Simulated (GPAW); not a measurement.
Consider V2Cd2O7 (C2/m).

```xyz
11
Lattice="3.5316 -4.5323 0.0000 3.5316 4.5323 0.0000 -1.1341 0.0000 4.8765" Properties=species:S:1:pos:R:3 pbc="T T T"
Cd    2.9645   -1.7600    2.4383
Cd    2.9645    1.7600    2.4383
V     5.3559    0.0000    0.4477
V     0.5731    0.0000    4.4288
O     2.5565    0.0000    1.0338
O     3.3725    0.0000    3.8427
O     0.0000    0.0000    0.0000
O     5.0668    1.4103    1.3656
O     0.8623    1.4103    3.5110
O     0.8623   -1.4103    3.5110
O     5.0668   -1.4103    1.3656
```

Absorber: atom 3, with 3 O at 1.71 Å and 1 O at 1.76 Å (tetrahedral, site symmetry m). Method: GPAW, LDA + U (V 3.3 eV), full core hole (charged cell), 11-atom cell with 5.0 Å between holes, 3×3×3 k points, dipole transitions, Gaussian full width 1.01 eV up to 4 eV, rising linearly to 3.5 eV at 25 eV.

What does the V K edge look like?

Main maxima up to 30 eV above the zero (height): 1.5 eV (3.02), 3.7 eV (0.89), 15.0 eV (1.81), 21.6 eV (2.09) and 28.8 eV (1.98). A K edge sees empty p states, which here mix into the lowest empty bands, so that weight starts at the zero. The total-energy difference plus the lowest empty eigenvalue puts the zero at 5448.18 eV. The tabulated edge of the element is 5465 eV. The functional and the charged cell's background leave an error in such absolute values: in the free atom LDA prices this hole 14.0 eV below PBE (computed apart), and PBE is itself good to a few eV.

The V K spectrum (energy from the lowest empty level; intensity scaled to a mean of 1 over the first 20 eV; polarised curves are means over the symmetry-equivalent atoms):

```tsv
E (eV)	isotropic	ε ∥ x	ε ∥ y	ε ∥ z
-2.0	0.00	0.00	0.00	0.00
-1.0	0.00	0.00	0.01	0.00
0.0	0.17	0.15	0.15	0.22
1.0	1.74	1.88	1.66	1.69
2.0	1.89	0.53	2.80	2.34
3.0	0.48	0.51	0.50	0.44
4.0	0.78	1.68	0.32	0.33
5.0	0.20	0.19	0.28	0.14
6.0	0.08	0.07	0.07	0.11
7.0	0.12	0.14	0.08	0.15
8.0	0.21	0.20	0.17	0.25
9.0	0.23	0.21	0.26	0.23
10.0	0.30	0.40	0.27	0.24
11.0	0.55	0.77	0.49	0.40
12.0	1.00	1.42	0.91	0.66
13.0	1.37	2.01	1.27	0.82
14.0	1.65	2.33	1.39	1.22
15.0	1.81	2.39	1.32	1.72
16.0	1.63	1.86	1.28	1.75
17.0	1.45	1.35	1.25	1.75
18.0	1.54	1.31	1.35	1.97
19.0	1.78	1.46	1.73	2.15
20.0	1.98	1.57	2.26	2.10
21.0	2.08	1.68	2.68	1.88
22.0	2.09	1.79	2.76	1.71
23.0	2.03	1.88	2.49	1.71
24.0	1.96	2.02	2.07	1.79
25.0	1.93	2.22	1.72	1.85
26.0	1.94	2.40	1.52	1.89
27.0	1.95	2.47	1.49	1.89
28.0	1.97	2.45	1.59	1.88
29.0	1.98	2.38	1.68	1.89
30.0	1.95	2.26	1.65	1.93
31.0	1.86	2.05	1.55	1.98
32.0	1.79	1.80	1.52	2.04
```

The hole lies in one spin channel, while the script sums the empty states of both and takes the lower zero; where the two channels are split, this blurs and shifts the curve. Quadrupole 1s→3d transitions, which feed the pre-edge, are not in the dipole spectrum. The starting moments shrank to 0.00 μB or less, so this is hardly a magnetic state. The holes are only 5.0 Å apart, so the shape is probably not converged with cell size; no larger cell was run here. The mesh is coarse (0.43 Å⁻¹ between points), so small maxima may be mesh ripples. Lifetime broadening is put in by hand, and intensities beyond about 20 eV depend on it and on the partial waves. The structure is a computed Materials Project entry and may be a hypothetical form.

Measured cost of the runs behind these results (GPAW, LDA+U, spin-polarised, V2Cd2O7, 11 atoms, k-mesh 3×3×3, cutoff 500 eV), all on 4 MPI ranks of Intel Xeon Platinum 8488C (Sapphire Rapids), shared host:

| run | spectrum's k-mesh | empty bands | core hole | wall time |
| --- | --- | --- | --- | --- |
| SCF | – | – | – | 32 s |
| core-level spectrum | 3×3×3 | 106 | FCH | 76 s |

[Banner, clock and machine lines of the logs are left out without a mark of their own.]

[Logs are printed without paths, hosts, clocks, repeated set-up lines and the standing remarks that a program may print on its own settings, such as how far it seeks lower states.]

[Hosts, paths, dates, database ids (printed as entryN), source tags and the programs' standing remarks are cut or masked in the printed files.]

[Lists of maxima count a maximum above −3 eV only where it reaches 4 % of the highest in the window and stands out from its surroundings by 2 % of it (1.5 % where it reaches 55 %); shoulders and weaker maxima are passed over, and of the rest the first, up to two pre-edge ones and the few strongest are named.]
